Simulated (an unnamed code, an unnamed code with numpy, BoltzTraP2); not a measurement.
# Band extrema and thermoelectric coefficients of GaN

How do electrons and holes move in GaN? Find the band edges, their curvature and the transport coefficients against doping.

Method: DFT PBEsol, scalar-relativistic, plane waves, PAW, in the unnamed code.

**What experiment says.**

For GaN, wurtzite (quoted literature value, sample not specified), “Momentum selectivity and anisotropy effects in the nitrogen K-edge resonant inelastic X-ray scattering from GaN” (2004, arxiv:cond-mat/0412304) quotes earlier work: band gap (experimental optical band gap (direct, Gamma)) 3.4 eV [Rounded literature optical gap quoted in passing for comparison with the calculation …].

For GaN, wurtzite (literature value used as model input), “Temperature dependent photon emission spectra of free excitons in phonon field of GaN” (2005, arxiv:cond-mat/0501724) quotes earlier work: effective mass (electron effective mass, quoted measured value) 0.2 m0 [literature value quoted in passing as well measured; method, direction and temperature …].

Most raw output is cut from this account.

The database entry behind the starting cell differs from later determinations by our own check (about 0.3 % short, ideal inner coordinate), so it need not match the best structure at ambient conditions.

### 1. Starting point

The structure is hexagonal, space group P6_3mc (No. 186). Conventional cell: a = 3.180 Å, b = 3.180 Å, c = 5.166 Å, α = 90.00°, β = 90.00°, γ = 120.00°. Nearest to Ga lie 4 N at 1.94 to 1.95 Å. N has 4 Ga at 1.94 to 1.95 Å nearest. Farther neighbours and most contacts between anions are not listed.

### 2. A first look on a coarse mesh

A coarse mesh with broad smearing shows cheaply whether there is a gap and how far the cell is from rest. The later settings follow from it.

input.yaml reads:

```yaml
crystal:
  lattice:
    - [3.18, 0.0, 0.0]
    - [-1.59, 2.753961, 0.0]
    - [0.0, 0.0, 5.166]
  atoms:
    - { symbol: Ga, position: [0.333333, 0.666667, 0.0] }
    - { symbol: Ga, position: [0.666667, 0.333333, 0.5] }
    - { symbol: "N", position: [0.333333, 0.666667, 0.375] }
    - { symbol: "N", position: [0.666667, 0.333333, 0.875] }
kpoints:
  mp_grid: { grid: [6, 6, 4] }
hamiltonian:
  xc: pbesol
scf:
  occupations: { method: gaussian, width: 0.05 }
output:
  forces: true
  stress: true
  eigenvalues: true
```

The run is started by

```console
dft run input.yaml --threads 4 --pin off --max-ram 9216MiB --backend cpu --events-out ev --progress --plain --runs-dir out
```

The job ended after 0.65 s (4 threads of Arm Neoverse V2, shared host; peak memory 0.32 GiB).

A gap read on the k-mesh alone can miss the band edges.

This step gave:

| Quantity | Value |
| --- | --- |
| free energy | -8245.6867 eV |
| pressure | 1.013 GPa |
| energy per atom | -2061.4217 eV |
| volume per atom | 11.31 Å³ |
| VBM k | 0, 0, 0 |
| CBM k | 0, 0, 0 |
| gap on the ground-state mesh | 1.906 eV |
| direct gap on the ground-state mesh | 1.906 eV |

Force by atom:

```tsv
atom	x (eV/Å)	y (eV/Å)	z (eV/Å)	size
Ga1	0.000	0.000	-0.133	0.133
Ga2	0.000	0.000	-0.133	0.133
N3	0.000	0.000	0.133	0.133
N4	0.000	0.000	0.133	0.133
```

The cell starts compressed (1.0 GPa), and the mesh shows a gap of 1.91 eV.

### 3. The cell as tabulated

The cell keeps its given size, so that the results do not carry the functional's error in volume. The ions relax in it.

input.yaml, the sections that differ from step 2:

```yaml
kpoints:
  mp_grid: { grid: [12, 12, 6] }
scf:
  occupations: { method: gaussian, width: 0.02 }
output:
  forces: true
  stress: true
  eigenvalues: true
  populations: true
  write_density: true
  write_potential: true
  elf: true
  volumetric_format: npy
relax:
  adjacent_minimum: "off"
  f_tol: 0.001
  max_steps: 60
# crystal, hamiltonian: as in step 2
```

Run time: 8 s. Hardware: 4 threads; peak memory 0.42 GiB.

Step by step:

```tsv
step	energy less that of the first step (eV)	largest force component (eV/Å)
1	0.0000	0.1330
2	-0.0007	0.0928
3	-0.0014	0.0028
4	-0.0014	0.0028
5	-0.0014	0.0003
```

Forces are held to the 12 operations that the run works with; a distortion that breaks them can't arise in this run.

This step gave:

- free energy: -8245.6932 eV
- pressure: 1.028 GPa
- energy per atom: -2061.4233 eV
- gap on the ground-state mesh: 1.921 eV
- direct gap on the ground-state mesh: 1.921 eV

Valence density in the ac plane at fractional y = 0.333, with atoms of Ga and N within 0.2 Å of it. It is the smooth field of the valence electrons, not physical close to the nuclei.

Ten steps, logarithmic in the rise over the least value, from '0' (0 e/Å³) to '9' (45 e/Å³):
```
1111111123333221
1100111234444321
1000011234444321
1000001234444321
0000001123444321
0000000122333211
0000000112222110
0000000011121100
0000000011121100
0000000112332210
0000000124665311
0000001246897421
1000001247998521
1111111246897421
1111111124665321
1111111112332211
1111111011111110
0011100000000000
0000000000000000
0000000000000000
0000000000000000
0000000000000000
0000000000000000
0000000000000000
0011100111111110
1111111112222211
```
Columns run along a (3.2 Å), rows up along c (5.2 Å). Atoms in or near the plane, at fractional coordinates: Ga at (0.67, 0.50), N at (0.67, 0.88).

ELF in the ac plane at fractional y = 0.333, with atoms of Ga and N within 0.2 Å of it. It is the smooth field of the valence electrons, not physical close to the nuclei.

Ten even steps from '0' (0.00) to '9' (0.83):
```
4222236899889997
5222247997436998
5322247995104898
6311257996225898
5211247998778997
4211136899999986
2100124689999875
1000012455665543
1100012223333222
1111112222112222
2222222220000122
2344332210000022
3455533210120012
4677653210000022
5777753210000123
5777764322111223
6777764322222224
5666654322222223
4555543211111123
2344432110000011
1233221100000001
1122211100000011
1122211122222211
2222222345555432
2222223578888764
3222234799999985
```
Columns run along a (3.2 Å), rows up along c (5.2 Å). Atoms in or near the plane, at fractional coordinates: Ga at (0.67, 0.50), N at (0.67, 0.88).

Electrostatic potential energy in the ac plane at fractional y = 0.333, with atoms of Ga and N within 0.2 Å of it. With pseudopotentials it is smooth inside the atoms' cores, unlike the true potential.

Ten even steps from '_' (-39 eV) to '@' (13 eV):
```
%%%%######%%%%%%##--....--**%%@@
%%%%%%%%%%%%@@%%==________--##@@
@@@@%%%%%%@@@@##--________..**@@
@@@@@@@@@@@@@@%%--________::##@@
@@@@@@@@@@@@@@@@**::____..==%%@@
@@@@@@@@@@@@@@@@%%**====++##@@@@
@@@@@@@@@@@@@@@@@@%%%%##%%@@@@@@
@@@@@@@@@@@@@@@@@@%%%%%%%%%%@@@@
@@@@@@@@@@@@@@%%##********##%%@@
@@@@@@@@@@@@%%##**++++++++++##%%
@@@@@@@@@@@@%%**++++++++++++++##
%%@@@@@@@@@@##++++++++++++++++**
%%@@@@@@@@@@##++++++++++++++++**
%%@@@@@@@@@@##++++++++++++++++##
@@@@@@@@@@@@%%**++++++++++++++##
@@@@@@@@@@@@%%##**++++++++++##%%
@@@@@@@@@@@@@@%%##****++**##%%@@
@@@@@@@@@@@@@@@@%%%%%%##%%%%@@@@
@@@@@@@@@@@@@@@@@@@@@@@@@@@@@@@@
@@@@@@@@@@@@@@@@@@@@@@@@@@@@@@@@
@@@@@@@@@@@@@@@@@@@@@@@@@@@@@@@@
@@@@@@@@@@@@@@@@@@@@@@@@@@@@@@@@
@@@@%%%%%%@@@@@@@@@@@@@@@@@@@@@@
@@%%%%%%%%%%@@@@@@@@@@@@@@@@@@@@
%%%%######%%@@@@@@@@@@@@@@@@@@@@
%%########%%%%@@@@##****##%%@@@@
```
Columns run along a (3.2 Å; values clipped at the 3rd and 97th percentile), rows up along c (5.2 Å). Atoms in or near the plane, at fractional coordinates: Ga at (0.67, 0.50), N at (0.67, 0.88).

### 4. Bands over the whole zone

A mesh of 24×24×12 points at fixed density shows where the extrema lie and feeds the interpolation.

input.yaml reads:

```yaml
crystal:
  lattice:
    - [3.1800001247, 0.0, 0.0]
    - [-1.5900000623, 2.753960892, 0.0]
    - [0.0, 0.0, 5.166]
  atoms:
    - { symbol: Ga, position: [0.3333333333, 0.6666666667, -0.0010513038] }
    - { symbol: Ga, position: [0.6666666667, 0.3333333333, 0.4989486962] }
    - { symbol: "N", position: [0.3333333333, 0.6666666667, 0.3760513038] }
    - { symbol: "N", position: [0.6666666667, 0.3333333333, 0.8760513038] }
kpoints:
  mp_grid: { grid: [12, 12, 6] }
  band_path:
    path:
      - [[0.0, 0.0, 0.0], [0.5, 0.0, 0.0], [0.33333333, 0.33333333, 0.0], [0.0, 0.0, 0.0], [0.0, 0.0, 0.5], [0.5, 0.0, 0.5], [0.33333333, 0.33333333, 0.5], [0.0, 0.0, 0.5]]
      - [[0.5, 0.0, 0.5], [0.5, 0.0, 0.0]]
      - [[0.33333333, 0.33333333, 0.5], [0.33333333, 0.33333333, 0.0]]
    npoints: 8
hamiltonian:
  xc: pbesol
scf:
  occupations: { method: gaussian, width: 0.01 }
  n_extra_bands: 10
output:
  eigenvalues: true
  boltztrap: { nscf_kmesh: [24, 24, 12] }
checkpoint:
  read: start.run
  write: ck
  compress: false
  write_wavefunctions: false
  write_every: 100000
```

The job ended after 11 s (4 threads; peak memory 0.48 GiB; 42 s of CPU time).

This step gave:

- free energy: -8245.6931 eV

The electronic bands at the labelled points (eV, zero at the Fermi level of the run; v1 is the highest filled band, c1 the lowest empty one):

```tsv
point	v4	v3	v2	v1	c1	c2	c3
Γ	-2.02	-0.99	-0.96	-0.96	0.96	3.25	8.21
halfway	-3.85	-3.00	-1.68	-1.47	3.32	4.92	6.36
M	-5.25	-3.77	-3.22	-1.98	3.98	4.58	5.02
halfway	-5.28	-4.57	-3.38	-2.88	4.55	5.58	5.66
K	-6.37	-4.00	-4.00	-3.74	4.07	6.88	6.88
halfway	-4.68	-3.41	-2.01	-1.87	3.98	5.90	6.24
Γ	-2.02	-0.99	-0.96	-0.96	0.96	3.25	8.21
halfway	-1.88	-1.88	-1.12	-1.12	2.16	3.36	7.81
A	-1.50	-1.50	-1.50	-1.50	3.27	3.27	7.46
halfway	-3.07	-3.07	-2.28	-2.28	4.23	4.23	6.65
L	-2.95	-2.95	-2.88	-2.88	3.37	3.37	6.78
halfway	-4.24	-4.24	-2.56	-2.56	4.34	4.34	7.12
H	-5.26	-5.26	-2.45	-2.45	5.44	5.44	6.27
halfway	-3.12	-3.12	-2.81	-2.81	4.67	4.67	6.67
A	-1.50	-1.50	-1.50	-1.50	3.27	3.27	7.46
jump to L	-2.95	-2.95	-2.88	-2.88	3.37	3.37	6.78
halfway	-4.30	-3.54	-2.68	-2.28	3.28	4.03	6.59
M	-5.25	-3.77	-3.22	-1.98	3.98	4.58	5.02
jump to H	-5.26	-5.26	-2.45	-2.45	5.44	5.44	6.27
halfway	-6.07	-4.26	-3.18	-3.18	4.83	6.23	6.23
K	-6.37	-4.00	-4.00	-3.74	4.07	6.88	6.88
```

On this path the gap is direct, 1.92 eV, with the valence top at Γ and the conduction bottom at Γ.

### 5. Curvature at the band edges

The curvature is taken from levels at small steps around each extremum, in 13 directions and at two step lengths.

input.yaml, the sections that differ from step 4:

```yaml
kpoints:
  mp_grid: { grid: [12, 12, 6] }
output:
  eigenvalues: true
  eigenstates:
    kpoints:
      - [0.0, 0.0, 0.0]
      - [0.004048902, -0.002024451, 0.0]
      - [0.0, 0.003506452, 0.0]
      - [0.0, 0.0, 0.006577555]
      - [0.002863006, 0.001047933, 0.0]
      - [0.002863006, -0.003910939, 0.0]
      - [0.002863006, -0.001431503, 0.004651034]
      - [0.002863006, -0.001431503, -0.004651034]
      [... 98 more points cut here ...]
# crystal, hamiltonian, scf, checkpoint: as in step 4
```

It took 4.6 s on 4 threads; peak memory 0.41 GiB.

Numbers from this step:

- gap: 1.921 eV
- least direct gap at the extrema: 1.921 eV

Principal masses from central differences at 0.008 and 0.03 1/Å; none where several bands meet, where no mass tensor could be fitted or where the gap at the point is too small for a parabola. Band extrema:

```tsv
band	point	k1	k2	k3	valleys in the zone	degeneracy	E - E_VBM (eV)	direct gap there (eV)	m1 (m_e)	m2 (m_e)	m3 (m_e)	DOS mass of one valley (m_e)	conductivity mass (m_e)	non-parabolicity (1/eV)
conduction	Γ	0	0	0	1	1	1.921	1.921	0.159	0.175	0.175	0.17	0.17	-
valence	Γ	0	0	0	1	2	0	1.921	-	-	-	-	-	-
```

Cartesian directions of the cell; blank where a level close by bends the branch within the step. Directional masses, by row:

```tsv
band	point	branch from the edge	offset from the edge (eV)	m along 100 (m_e)	m along 010 (m_e)	m along 001 (m_e)	m along 110 (m_e)	m along 101 (m_e)	m along 011 (m_e)	m along 111 (m_e)
conduction	Γ	1	0	0.175	0.175	0.159	0.175	0.167	0.167	0.17
valence	Γ	1	0	2.06	2.16	1.98	2.1	2.05	2.05	2.07
valence	Γ	2	0	0.171	0.17	1.98	0.172	0.305	0.305	0.246
valence	Γ	3	0.0261	-	-	0.0997	-	-	-	-
```

Band alignment, in eV, zero at the valence-band maximum:

```tsv
	energy (eV)
conduction Γ	1.92
valence Γ	0.00
valence Γ	0.00
valence Γ	-0.03
```

The refined gap is 1.921 eV, within a few meV of the value on the ground-state mesh.

### 6. Transport from the interpolated bands

The bands are interpolated by star functions and summed on a fine mesh. With rigid bands and one relaxation time τ, the Seebeck coefficient is free of τ and the conductivities scale with it.

This step: DFT PBEsol, scalar-relativistic, plane waves, PAW (unnamed code with numpy post-processing).

This step gave:

```
hole density-of-states mass at 300 K     : 2.56 m_e, all valleys
electron density-of-states mass at 300 K : 0.172 m_e, all valleys; rough where light
gap used                                 : 1.921 eV
```

Rigid bands, constant relaxation time; rows that the mesh does not resolve are left out; y agrees with x. Transport, by row, the first 40 of 45 rows:

```tsv
T (K)	doping (cm^-3, + holes)	mu - E_VBM (eV)	S x (uV/K)	S z (uV/K)	sigma/tau x (1/(Ω m s))	sigma/tau z (1/(Ω m s))	kappa_e/tau x (W/(m K s))	kappa_e/tau z (W/(m K s))	S² sigma/tau x (W/(m K² s))	S² sigma/tau z (W/(m K² s))	R_H, B along z (cm³/C)	Lorenz number (1e-8 V²/K²)	conductivity mass (m_e)	minority/majority carriers	mean S with tau ~ 1/DOS (uV/K)
300	-1.00e21	3.129	-8.5	-9.5	5.98e19	6.68e19	4.39e14	4.88e14	4.34e9	6.07e9	-0.00625	2.44	0.453	2.80e-54	0.5
300	-3.00e20	2.601	-15.5	-15.8	2.59e19	2.88e19	1.89e14	2.10e14	6.20e9	7.18e9	-0.0208	2.43	0.315	6.90e-45	-4.1
300	-1.00e20	2.297	-28.2	-28.3	1.10e19	1.22e19	7.91e13	8.77e13	8.75e9	9.82e9	-0.0625	2.4	0.247	2.60e-39	-9.9
300	-3.00e19	2.104	-57.1	-56.9	3.88e18	4.32e18	2.69e13	2.99e13	1.26e10	1.40e10	-0.208	2.31	0.21	1.50e-35	-32.8
300	-1.00e19	2.009	-105.7	-106	1.40e18	1.56e18	9.01e12	9.97e12	1.57e10	1.76e10	-0.625	2.13	0.193	1.90e-33	-71.3
300	-1.00e18	1.911	-270.8	-271.4	1.49e17	1.65e17	8.42e11	9.34e11	1.10e10	1.22e10	-6.24	1.88	0.182	8.20e-31	-223.3
300	-1.00e17	1.847	-465.1	-465.8	1.50e16	1.66e16	8.31e10	9.19e10	3.25e9	3.60e9	-62.4	1.84	0.181	9.60e-29	-415.5
300	1.00e17	0.1793	816.8	832.1	1.89e15	1.62e15	1.11e10	1.00e10	1.26e9	1.12e9	91.3	1.99	1.57	9.80e-29	766.8
300	1.00e18	0.1197	618.4	633.7	1.89e16	1.62e16	1.11e11	1.00e11	7.22e9	6.53e9	9.13	1.99	1.57	9.80e-31	568.6
300	3.00e18	0.0911	524	539.2	5.66e16	4.88e16	3.33e11	3.01e11	1.55e10	1.42e10	3.04	1.99	1.57	1.10e-31	474.2
300	1.00e19	0.0594	420.9	436	1.89e17	1.63e17	1.11e12	1.01e12	3.34e10	3.10e10	0.914	1.99	1.57	9.50e-33	371.6
300	3.00e19	0.0293	328.2	342.9	5.65e17	4.92e17	3.36e12	3.04e12	6.08e10	5.79e10	0.305	2	1.56	9.90e-34	280.1
300	1.00e20	-0.0077	230.8	244.2	1.88e18	1.67e18	1.14e13	1.04e13	9.99e10	9.98e10	0.0926	2.03	1.56	7.10e-35	186.7
300	3.00e20	-0.0517	151.4	161	5.60e18	5.25e18	3.51e13	3.30e13	1.28e11	1.36e11	0.0316	2.09	1.54	4.30e-36	116.2
300	1.00e21	-0.1313	81.1	85.3	1.89e19	1.90e19	1.26e14	1.26e14	1.24e11	1.38e11	0.00964	2.22	1.49	5.90e-38	59.5
600	-3.00e20	2.596	-31.3	-31.1	2.57e19	2.86e19	3.69e14	4.11e14	2.52e10	2.76e10	-0.0209	2.4	0.317	1.60e-22	-7.5
600	-1.00e20	2.289	-55.9	-56.2	1.08e19	1.20e19	1.49e14	1.66e14	3.39e10	3.80e10	-0.0628	2.3	0.251	1.80e-19	-22.5
600	-3.00e19	2.09	-107.5	-107.5	3.77e18	4.19e18	4.77e13	5.30e13	4.36e10	4.83e10	-0.209	2.11	0.216	2.80e-17	-67
600	-1.00e19	1.982	-177.9	-178	1.34e18	1.49e18	1.57e13	1.75e13	4.24e10	4.71e10	-0.628	1.96	0.203	6.90e-16	-131.3
600	-3.00e18	1.899	-271	-271.2	4.13e17	4.59e17	4.65e12	5.16e12	3.03e10	3.38e10	-2.09	1.88	0.197	1.10e-14	-220.5
600	-1.00e18	1.837	-362.3	-362.6	1.39e17	1.54e17	1.54e12	1.71e12	1.82e10	2.03e10	-6.27	1.85	0.196	1.10e-13	-310.4
600	-1.00e17	1.715	-559.2	-559.5	1.40e16	1.55e16	1.54e11	1.70e11	4.37e9	4.85e9	-62.7	1.83	0.195	1.20e-11	-506.6
600	1.00e17	0.4147	912.9	923.1	1.88e15	1.80e15	2.15e10	2.08e10	1.57e9	1.54e9	94.4	1.91	1.52	1.20e-11	866.8
600	1.00e18	0.2956	714.5	724.7	1.88e16	1.80e16	2.15e11	2.08e11	9.62e9	9.46e9	9.44	1.91	1.52	1.20e-13	668.4
600	3.00e18	0.2387	619.9	630.1	5.65e16	5.41e16	6.47e11	6.23e11	2.17e10	2.15e10	3.15	1.91	1.52	1.30e-14	573.8
600	1.00e19	0.1761	516.3	526.5	1.88e17	1.80e17	2.16e12	2.08e12	5.02e10	5.00e10	0.944	1.91	1.52	1.20e-15	470.5
600	3.00e19	0.1181	422.2	432.2	5.65e17	5.42e17	6.48e12	6.26e12	1.01e11	1.01e11	0.315	1.91	1.52	1.30e-16	376.8
600	1.00e20	0.0519	320.4	329.7	1.88e18	1.82e18	2.17e13	2.11e13	1.93e11	1.98e11	0.0947	1.93	1.51	1.10e-17	276.6
600	3.00e20	-0.0161	230.8	238.6	5.66e18	5.56e18	6.64e13	6.51e13	3.01e11	3.16e11	0.0317	1.95	1.5	9.70e-19	190.7
600	1.00e21	-0.1154	141.6	146	1.90e19	1.93e19	2.34e14	2.35e14	3.80e11	4.11e11	0.00952	2.05	1.48	4.30e-20	109.2
900	-3.00e20	2.586	-47	-46.8	2.54e19	2.82e19	5.35e14	5.95e14	5.61e10	6.19e10	-0.021	2.34	0.321	6.30e-15	-11.7
900	-1.00e20	2.275	-82.7	-82.9	1.06e19	1.17e19	2.09e14	2.32e14	7.22e10	8.06e10	-0.0632	2.2	0.257	1.00e-12	-38
900	-3.00e19	2.065	-148.6	-148.6	3.61e18	4.01e18	6.51e13	7.24e13	7.97e10	8.87e10	-0.211	2	0.226	5.20e-11	-98.6
900	-1.00e19	1.939	-228	-228.1	1.27e18	1.41e18	2.16e13	2.40e13	6.59e10	7.33e10	-0.632	1.9	0.214	7.90e-10	-174.7
900	-3.00e18	1.83	-325.6	-325.7	3.88e17	4.31e17	6.46e12	7.17e12	4.12e10	4.58e10	-2.11	1.85	0.21	1.10e-8	-270.5
900	-1.00e18	1.74	-418.4	-418.6	1.30e17	1.45e17	2.15e12	2.39e12	2.28e10	2.53e10	-6.32	1.83	0.209	1.00e-7	-362.6
900	-1.00e17	1.559	-616	-616.1	1.31e16	1.45e16	2.15e11	2.38e11	4.96e9	5.51e9	-63.2	1.83	0.208	1.10e-5	-559.9
900	1.00e17	0.6711	966.4	973.2	1.89e15	1.88e15	3.28e10	3.25e10	1.77e9	1.78e9	94.2	1.92	1.49	1.10e-5	911.3
900	1.00e18	0.4925	768.1	775	1.89e16	1.88e16	3.20e11	3.16e11	1.12e10	1.13e10	9.42	1.87	1.49	1.10e-7	722.9
900	3.00e18	0.4072	673.5	680.3	5.68e16	5.65e16	9.59e11	9.49e11	2.57e10	2.61e10	3.14	1.87	1.49	1.20e-8	628.3
```

Mean of the diagonal. Table of Seebeck coefficient by p-type doping:

```tsv
p-type doping (cm^-3)	300 K (μV/K)	600 K (μV/K)	900 K (μV/K)
1.0e17	822	916	969
1.0e18	624	718	770
3.0e18	529	623	676
1.0e19	426	520	572
3.0e19	333	426	478
1.0e20	235	324	375
3.0e20	155	233	282
1.0e21	82.5	143	186
```

The density of states by energy, zero at the valence-band maximum; read off at these points:

```tsv
energy (eV)	density of states (states/eV/cell)
-1.50	4.07
-1.46	4.12
-1.40	3.20
-1.30	2.85
-1.20	2.71
-1.10	2.49
-1.00	2.15
-0.90	1.84
-0.80	1.64
-0.70	1.41
-0.60	1.24
-0.50	1.05
-0.40	0.951
-0.30	0.79
-0.20	0.615
-0.10	0.434
0.00	0.043
0.10	0
0.20	0
0.30	0
0.40	0
0.50	0
0.60	0
0.70	0
0.80	0
0.90	0
1.00	0
1.10	0
1.20	0
1.30	0
1.40	0
1.50	0
1.60	0
1.70	0
1.80	0
1.90	0
2.00	0.009
2.10	0.011
2.20	0.013
2.30	0.023
2.40	0.0250
2.50	0.026
2.60	0.042
2.70	0.051
2.80	0.0540
2.90	0.0640
3.00	0.069
3.10	0.08
3.20	0.098
3.30	0.0950
3.40	0.130
```

Settings: bands on 24×24×12 points, 2657 star functions (5 a point), sums on 135×135×72; no shift of the gap.

The thermal density-of-states mass of electrons, 0.17 mₑ, agrees with 0.17 mₑ from the curvature and the valley count.

(Continued in part 2 of 2.)

[Launcher and loader lines and one remark on files are left out of these logs.]

[Logs are printed without paths, hosts, clocks, repeated set-up lines and the standing remarks that a program may print on its own settings, such as how far it seeks lower states.]

[Hosts, paths, dates, database ids (printed as entryN), source tags and the programs' standing remarks are cut or masked in the printed files.]
